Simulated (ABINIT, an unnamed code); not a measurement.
# Do two plane-wave codes agree on KSc2F7 (Cmmm)?, part 2 of 3

Aim: repeat a many-body step on KSc2F7 (Cmmm) in a second program.

ABINIT 10.8.3 and the unnamed code; PBEsol and many-body steps on it, plane waves. Known limits of the many-body steps: not at the basis limit; coarse k mesh.

So far. Step 3 (Screening, 2×2×4 mesh, 169 bands, screening to 141.5 eV): Local fields lower ε∞ by 7 %. On a Γ-centred mesh this coarse the value itself is usually too large, while a short band sum pulls it down. Step 4 (ABINIT, norm-conserving, Godby-Needs plasmon pole): The gap on the mesh goes from 5.87 eV to 10.73 eV, a correction of +4.86 eV.

**6. ABINIT, norm-conserving, contour deformation**

This step: G0W0 on PBEsol, plane waves, norm-conserving pseudopotentials.

run.abi reads:

```
acell 3*1.0 Angstrom
rprim 
  3.272067975100 -5.294810533200 0.000000000000
  3.272067975100 5.294810533200 0.000000000000
  0.000000000000 0.000000000000 4.048344840000
ntypat 3
znucl 19 21 9
natom 10
typat 1 2 2 3 3 3 3 3 3 3
xred 
  0.000000000000 0.000000000000 0.000000000000
  0.306578570000 0.693421430000 0.500000000000
  0.693421430000 0.306578570000 0.500000000000
  0.296803150000 0.703196850000 0.000000000000
  0.703196850000 0.296803150000 0.000000000000
  0.333230630000 0.045284620000 0.500000000000
  0.666769370000 0.954715380000 0.500000000000
  0.045284620000 0.333230630000 0.500000000000
  0.954715380000 0.666769370000 0.500000000000
  0.500000000000 0.500000000000 0.500000000000
pp_dirpath "pseudos"
pseudos "K.upf, Sc.upf, F.upf"
ecut 36
ngkpt 2 2 4
nshiftk 1
shiftk 0 0 0
kptopt 1
chksymbreak 0
istwfk *1
occopt 1
irdwfk 1
optdriver 4
nband 169
gwcalctyp 2
ecutsigx 36
symsigma 1
nkptgw 2
kptgw 
  0.0000000000 0.0000000000 0.0000000000
  0.5000000000 0.5000000000 0.0000000000
bdgw 
  39 42
  39 42
ecuteps 5.2
irdscr 1
gwmem 01
indata_prefix "in"
outdata_prefix "out"
tmpdata_prefix "tmp"
```

On the command line:

```
> OMP_NUM_THREADS=1 mpirun -n 4 abinit run.abi > log
```

Numbers of over 12 decimals in the logs are rounded to 6 here.

The program printed:

```text
.Version 10.8.3 of ABINIT. v10.8.2 released Aug 2026.

 Symmetries : space group Cm m m (# 65); Bravais oC (1-face-center ortho.)
[... echo of the input left out ...]
== DATASET  1 ==================================================================
-   mpi_nproc: 4, omp_nthreads: 1 (-1 if OMP is not activated)

--- !DatasetInfo
iteration_state: {dtset: 1, }
dimensions: {natom: 10, nkpt: 9, mband: 169, nsppol: 1, nspinor: 1, nspden: 1, mpw: 9820, }
cutoff_energies: {ecut:  36.0, pawecutdg:  -1.0, }
electrons: {nelect:   8.00000000E+01, charge:   0.00000000E+00, occopt:   1.00000000E+00, tsmear:   1.00000000E-02, }

 SIGMA: Calculation of the GW corrections

 Based on a program developped by R.W. Godby, V. Olevano, G. Onida, and L. Reining.
 Incorporated in ABINIT by V. Olevano, G.-M. Rignanese, and M. Torrent.
.Using double precision arithmetic ; gwpc =  8

[... cell and pseudopotentials left out ...]
--------------------------------------------------------------------------------

 ==== K-mesh for the wavefunctions ====
 Number of points in the irreducible wedge :     9
[... list of points left out ...]
 Together with  8 symmetry operations and time-reversal symmetry
 yields    16 points in the full Brillouin Zone.

 ==== Q-mesh for screening function ====
 Number of points in the irreducible wedge :     9
[... list of points left out ...]
 Together with  8 symmetry operations and time-reversal symmetry
 yields    16 points in the full Brillouin Zone.

 vcoul_init : cutoff-mode = AUXILIARY_FUNCTION
 q-points for optical limit:   1
     1)      0.000010    0.000020    0.000030
 setmesh: FFT mesh size selected  =    60x   60x   45
          total number of points  =       162000

 Number of electrons calculated from density =   80.0000; Expected =   80.0000
[...]
number of omega for Sigma on real axis              0
 max omega for Sigma on real axis  [eV]           0.00
 zcut for avoiding poles [eV]                     0.10

 EPSILON^-1 parameters (SCR file):
 dimension of the eps^-1 matrix on file            531
 dimension of the eps^-1 matrix used               531
 number of plane-waves for wavefunctions          9727
 number of bands                                   169
 number of q-points in IBZ                           9
 number of frequencies                              24
 number of real frequencies                         16
 number of imag frequencies                          8

 matrix elements of self-energy operator (all in [eV])

 Perturbative Calculation

--- !SelfEnergy_ee
iteration_state: {dtset: 1, }
kpoint     : [   0.000,    0.000,    0.000, ]
spin       : 1
KS_gap     :    6.111
QP_gap     :   10.948
Delta_QP_KS:    4.836
data: !SigmaeeData |
     Band     E0 <VxcDFT>   SigX SigC(E0)      Z dSigC/dE  Sig(E)    E-E0       E
       39   0.120 -22.925 -30.393   5.459   0.777  -0.287 -24.486  -1.561  -1.441
       39   0.000   0.000   0.000   0.000   0.000   0.000   0.000   0.000   0.000
       40   0.209 -23.048 -30.401   5.404   0.777  -0.288 -24.561  -1.513  -1.304
[...]
--- !SelfEnergy_ee
iteration_state: {dtset: 1, }
kpoint     : [   0.500,    0.500,    0.000, ]
spin       : 1
KS_gap     :    5.892
QP_gap     :   10.660
Delta_QP_KS:    4.768
data: !SigmaeeData |
     Band     E0 <VxcDFT>   SigX SigC(E0)      Z dSigC/dE  Sig(E)    E-E0       E
[...]
42   6.337 -18.004  -9.503  -4.323   0.798  -0.253 -14.671   3.333   9.670
       42   0.000   0.000   0.000  -0.000   0.000   0.000  -0.000  -0.000  -0.000

== END DATASET(S) ==============================================================
================================================================================

 -outvars: echo values of variables after computation  --------
           etotal      0.0000000000E+00
            nband         169
             nkpt           9
          spgroup          65
 [... the other variables as echoed above ...]

 Calculation completed.
```

Numbers from this step:

* G0W0 gap on the points computed: 10.61 eV
* starting gap on the mesh: 5.867 eV
* k of the valence top: 0, 0, 0
* k of the conduction bottom: 0.5, 0.5, 0
* Z at the valence top: 0.777
* Z at the conduction bottom: 0.804
* least direct G0W0 gap on the computed points: 10.66 eV

Against G0W0 in ABINIT (2×2×4 mesh, 169 bands, screening to 141.5 eV, Godby-Needs plasmon pole), the gap moves by −0.122 eV.

**7. The unnamed code, norm-conserving, Godby-Needs plasmon pole**

This step: unnamed code; G0W0 on PBEsol, plane waves, norm-conserving pseudopotentials.

Now the one-shot GW correction: screening in the RPA, then the self-energy of the levels asked for.

input.yaml reads:

```yaml
crystal:
  lattice:
    - [3.2720679751, -5.2948105332, 0.0]
    - [3.2720679751, 5.2948105332, 0.0]
    - [0.0, 0.0, 4.04834484]
  atoms:
    - { symbol: K, position: [0.0, 0.0, 0.0] }
    - { symbol: Sc, position: [0.30657857, 0.69342143, 0.5] }
    - { symbol: Sc, position: [0.69342143, 0.30657857, 0.5] }
    - { symbol: F, position: [0.29680315, 0.70319685, 0.0] }
    - { symbol: F, position: [0.70319685, 0.29680315, 0.0] }
    - { symbol: F, position: [0.33323063, 0.04528462, 0.5] }
    - { symbol: F, position: [0.66676937, 0.95471538, 0.5] }
    - { symbol: F, position: [0.04528462, 0.33323063, 0.5] }
    - { symbol: F, position: [0.95471538, 0.66676937, 0.5] }
    - { symbol: F, position: [0.5, 0.5, 0.5] }
kpoints:
  mp_grid: { grid: [2, 2, 4] }
hamiltonian:
  xc: pbesol
  pseudopotentials: { kind: nc, accuracy: standard }
scf:
  occupations: { method: fixed }
gw:
  n_empty_bands: 129
  ecut_chi: 141.5
  qp_bands: [v2, c2]
  qp_kpoints: [[0.0, 0.0, 0.0], [0.5, 0.5, 0.0]]
  screening: { model: godby_needs }
  pair_densities: pseudo
  plasmon_pole_fit_frequency: 28.0422
basis:
  ecutwfc: 979.61
```

On the command line:

```
> dft run input.yaml --threads 4 --pin off --max-ram 14745MiB --backend cpu --events-out ev --progress --plain --runs-dir out
```

The program printed:

```text
Warning: basis.ecutwfc = 979.61 eV is below the records' recommended 1142.878222 eV, and the density's cutoff is lower with it unless basis.ecutrho_ratio is high enough to keep the records' density cutoff: compare with a run at a higher cutoff
Engine: dft, aarch64-unknown-linux-gnu
Pseudopotentials: kind: nc
Pseudopotential: K, nc, valence charge 9, recommended cutoff 1006.821291 eV (normal), K.nc.paw (PseudoDojo's, or run here from an input of PseudoDojo's; its table is named by hamiltonian.pseudopotentials.accuracy)
Pseudopotential: Sc, nc, valence charge 11, recommended cutoff 1061.244064 eV (normal), Sc.nc.paw (PseudoDojo's, or run here from an input of PseudoDojo's; its table is named by hamiltonian.pseudopotentials.accuracy)
Pseudopotential: F, nc, valence charge 7, recommended cutoff 1142.878222 eV (normal), F.nc.paw (PseudoDojo's, or run here from an input of PseudoDojo's; its table is named by hamiltonian.pseudopotentials.accuracy)
Functional definition: PBEsol
  exchange = pbesol_x
  correlation = pbesol_c
Crystal: 10 atoms, lattice volume = 140.275 Å³
Basis set: ecut = 979.61 eV, 9727 PW (Γ)
Bands: 50, of which v1, the nominal top of the filled ones, is band 40 counted from 1 (39 counted from 0)
Symmetry: 8 space group operations
Space group: Cmmm (ITA 65), of the structure as read, at distance tolerance 5.2e-5 Å
k-points: 9 of 16
Non-local potential: K, projectors of the file, l = 0: 2, l = 1: 2, l = 2: 2
Non-local potential: Sc, projectors of the file, l = 0: 2, l = 1: 2, l = 2: 2
Non-local potential: F, projectors of the file, l = 0: 2, l = 1: 2, l = 2: 1
Initial density: superposition of atomic densities (chi_scale 0.1, normalization cell, long waves kept (reshape's long-wave potential 0.06 eV rms))
Initial wavefunctions: pseudopotential atomic-orbital guess
Functional: x = pbesol(κ = 0.804, μ = 0.123457), c = pbesol(β = 0.046)
SCF iter   1: F=—  HF=-8151.852914 eV  |F-HF|=—  |Δ(HF+E_count)|=         —  Δρ=1.27e-1  dr2=2.25e1  ethr=3.10e-3  ⟨swp⟩=5.1  Hψ=1752  notcnv=0  defer=60
preconditioner: auto → Resta (q_TF=auto, 2.485 Å⁻¹)  ε∞=5.6  [insulator: Δε(μ)=2.505 eV  Ē_g=11.550 eV  n_scr=36 (ndim 8)  ℏωp=24.7 eV  f_vac=0.053  ε∞_Penn≈5.6]
SCF iter   2: F=—  HF=-8146.804338 eV  |F-HF|=—  |Δ(HF+E_count)|=    5.05e0  Δρ=4.15e-2  dr2=2.57e0  ethr=3.10e-3  ⟨swp⟩=4.2  Hψ=1037  notcnv=0  defer=50
SCF iter   3: F=—  HF=-8146.106782 eV  |F-HF|=—  |Δ(HF+E_count)|=   6.98e-1  Δρ=1.64e-2  dr2=8.48e-1  ethr=3.10e-3  ⟨swp⟩=2.2  Hψ=792  notcnv=0  defer=37
SCF iter   4: F=—  HF=-8145.804415 eV  |F-HF|=—  |Δ(HF+E_count)|=   3.02e-1  Δρ=6.85e-3  dr2=1.42e-1  ethr=1.06e-3  ⟨swp⟩=2.1  Hψ=737  notcnv=0  defer=63
SCF iter   5: F=—  HF=-8145.770838 eV  |F-HF|=—  |Δ(HF+E_count)|=   3.36e-2  Δρ=2.86e-3  dr2=1.54e-2  ethr=1.78e-4  ⟨swp⟩=3.0  Hψ=780  notcnv=0  defer=72
SCF iter   6: F=—  HF=-8145.773431 eV  |F-HF|=—  |Δ(HF+E_count)|=   2.59e-3  Δρ=2.41e-3  dr2=4.75e-3  ethr=1.92e-5  ⟨swp⟩=3.2  Hψ=823  notcnv=0  defer=72
SCF iter   7: F=—  HF=-8145.773180 eV  |F-HF|=—  |Δ(HF+E_count)|=   2.51e-4  Δρ=4.75e-4  dr2=3.92e-4  ethr=5.94e-6  ⟨swp⟩=2.0  Hψ=713  notcnv=0  defer=72
SCF iter   8: F=—  HF=-8145.773546 eV  |F-HF|=—  |Δ(HF+E_count)|=   3.66e-4  Δρ=1.05e-4  dr2=2.27e-5  ethr=4.90e-7  ⟨swp⟩=2.0  Hψ=762  notcnv=0  defer=63
SCF iter   9: F=—  HF=-8145.773576 eV  |F-HF|=—  |Δ(HF+E_count)|=   3.01e-5  Δρ=7.83e-5  dr2=5.32e-6  ethr=2.84e-8  ⟨swp⟩=2.4  Hψ=744  notcnv=0  defer=50
SCF iter  10: F=—  HF=-8145.773576 eV  |F-HF|=—  |Δ(HF+E_count)|=   1.39e-7  Δρ=3.03e-5  dr2=9.70e-7  ethr=6.65e-9  ⟨swp⟩=2.2  Hψ=697  notcnv=0  defer=50
SCF iter  11: F=—  HF=-8145.773576 eV  |F-HF|=—  |Δ(HF+E_count)|=   3.98e-7  Δρ=7.14e-6  dr2=1.33e-7  ethr=1.21e-9  ⟨swp⟩=2.0  Hψ=660  notcnv=0  defer=50
SCF iter  12: F=-8145.773576 eV  HF=-8145.773576 eV  |F-HF|=1.17e-8  |Δ(HF+E_count)|=   1.52e-7  Δρ=2.11e-6  dr2=1.14e-8  ethr=1.25e-10  ⟨swp⟩=13.6  Hψ=1967  notcnv=0
SCF 1 converged in 12 iterations: F = -8145.773576 eV  dr2 = 1.14e-8
NSCF: frozen V_eff on 9 k-points
G₀W₀ screening: q 1/9
[... further progress lines ...]
NSCF: frozen V_eff on 1 k-points
NSCF: frozen V_eff on 1 k-points
SCF converged after 12 iterations
Free energy (F): -8145.773576 eV
Harris-Foulkes:  -8145.773576 eV  (|F-HF|=1.17e-8)
Internal energy: -8145.773576 eV  (E = F + TS)
E sigma→0 (E₀):  -8145.773576 eV
Fermi energy:    2.217257 eV
--- Per-component energies (eV) ---
  E_band       = -756.390823
  E_kinetic    = 4299.774377
  E_local      = -8105.825860  (includes V_loc(G=0)·N_el)
  E_nonlocal   = -250.354155
  E_hartree    = 2540.382358
  E_xc         = -1645.162352
  E_vxc        = -1780.746712  (∫ρ·V_xc dr)
  E_ewald      = -4984.587945
  E_smearing   = -0.000000  (= −TS)
  E_closure    = 0.000000  (closes the sum)
  Σ components = -8145.773576   (vs F -8145.773576, Δ=0.00e0)
--- Band table (eV; the first three rows and the last of 9) ---
  k-point 0: bands = [... 36 lower, 1.4530, 1.9204, 2.1269, 2.2173, 8.3252, 8.4478, 8.5139, 8.5428, ... 6 higher]
  k-point 1: bands = [... 36 lower, 1.5016, 1.8895, 2.0960, 2.2029, 8.6926, 8.7637, 8.8185, 8.8802, ... 6 higher]
  k-point 2: bands = [... 36 lower, 1.6786, 1.8539, 2.0670, 2.1930, 9.0622, 9.1237, 9.1686, 9.2476, ... 6 higher]
  k-point 8: bands = [... 36 lower, 1.5547, 1.6855, 2.1753, 2.1950, 8.8464, 9.0879, 9.2333, 9.2408, ... 6 higher]
--- G₀W₀: ω_p = 28.0422 eV, 16 q-points, 129 empty bands' worth ---
  eigenvalues of the whole cell's RPA ε∞ on this k-mesh (on a slab, of 1 + 4πα/V) = 2.2866, 2.3105, 2.4026; static W/v taken at q = 0 is 0.427168
  GN-PPA: 1102682/4588209 pairs with Re ω̃² < 0 across q-mesh
    ik  band        ε_KS         Σx   Σc(E_QP)       V_xc       Z   E_QP_lin       E_QP  E_QP is
     0    39      2.1269   -30.7382     6.0556   -22.9243  0.8004     0.3519     0.3686  root
     0    40      2.2173   -30.7450     5.9989   -23.0460  0.7993     0.4996     0.5170  root
     0    41      8.3252    -9.4945    -5.1781   -17.9612  0.8285    11.6790    11.6138  root
     0    42      8.4478   -10.0578    -5.0233   -18.3467  0.8264    11.7751    11.7134  root
     6    39      2.1688   -30.6205     6.0086   -22.8922  0.8007     0.4291     0.4492  root
     6    40      2.1924   -30.6851     6.1317   -22.8150  0.7973     0.4365     0.4541  root
     6    41      8.0808    -9.3541    -4.9947   -17.5312  0.8318    11.3221    11.2633  root
     6    42      8.3423    -9.5061    -5.1969   -18.0041  0.8282    11.7077    11.6435  root
```

The job ended after 47 s (4 threads; peak memory 1.3 GiB).

This step gave:

- G0W0 gap on the points computed: 10.75 eV
- starting gap on the mesh: 5.864 eV
- Z at the valence top: 0.7993
- Z at the conduction bottom: 0.8318
- k of the valence top: 0, 0, 0
- k of the conduction bottom: -0.5, -0.5, 0
- gap by the linearised equation: 10.82 eV

Against G0W0 in ABINIT (2×2×4 mesh, 169 bands, screening to 141.5 eV, Godby-Needs plasmon pole), the gap moves by +0.019 eV.

(Continued in part 3 of 3.)

[Paths, hosts, dates, memory and timing lines, banners, echoed tables and standing remarks are left out of the program output.]

[Logs are printed without paths, hosts, clocks, repeated set-up lines and the standing remarks that a program may print on its own settings, such as how far it seeks lower states.]

[Runs of the session that timed out or met a known fault of the program may be left out.]

[Hosts, paths, dates, database ids (printed as entryN), source tags and the programs' standing remarks are cut or masked in the printed files.]

[G0W0 gaps are taken among the corrected bands and points alone; a level outside them can change the order at an edge.]

[Where the unnamed code stands beside ABINIT at settings called matched, ABINIT's density can come from a denser mesh and the files from another edition; pairs whose starting gaps differed by over 0.03 eV were left out, so agreement reads better than it is.]
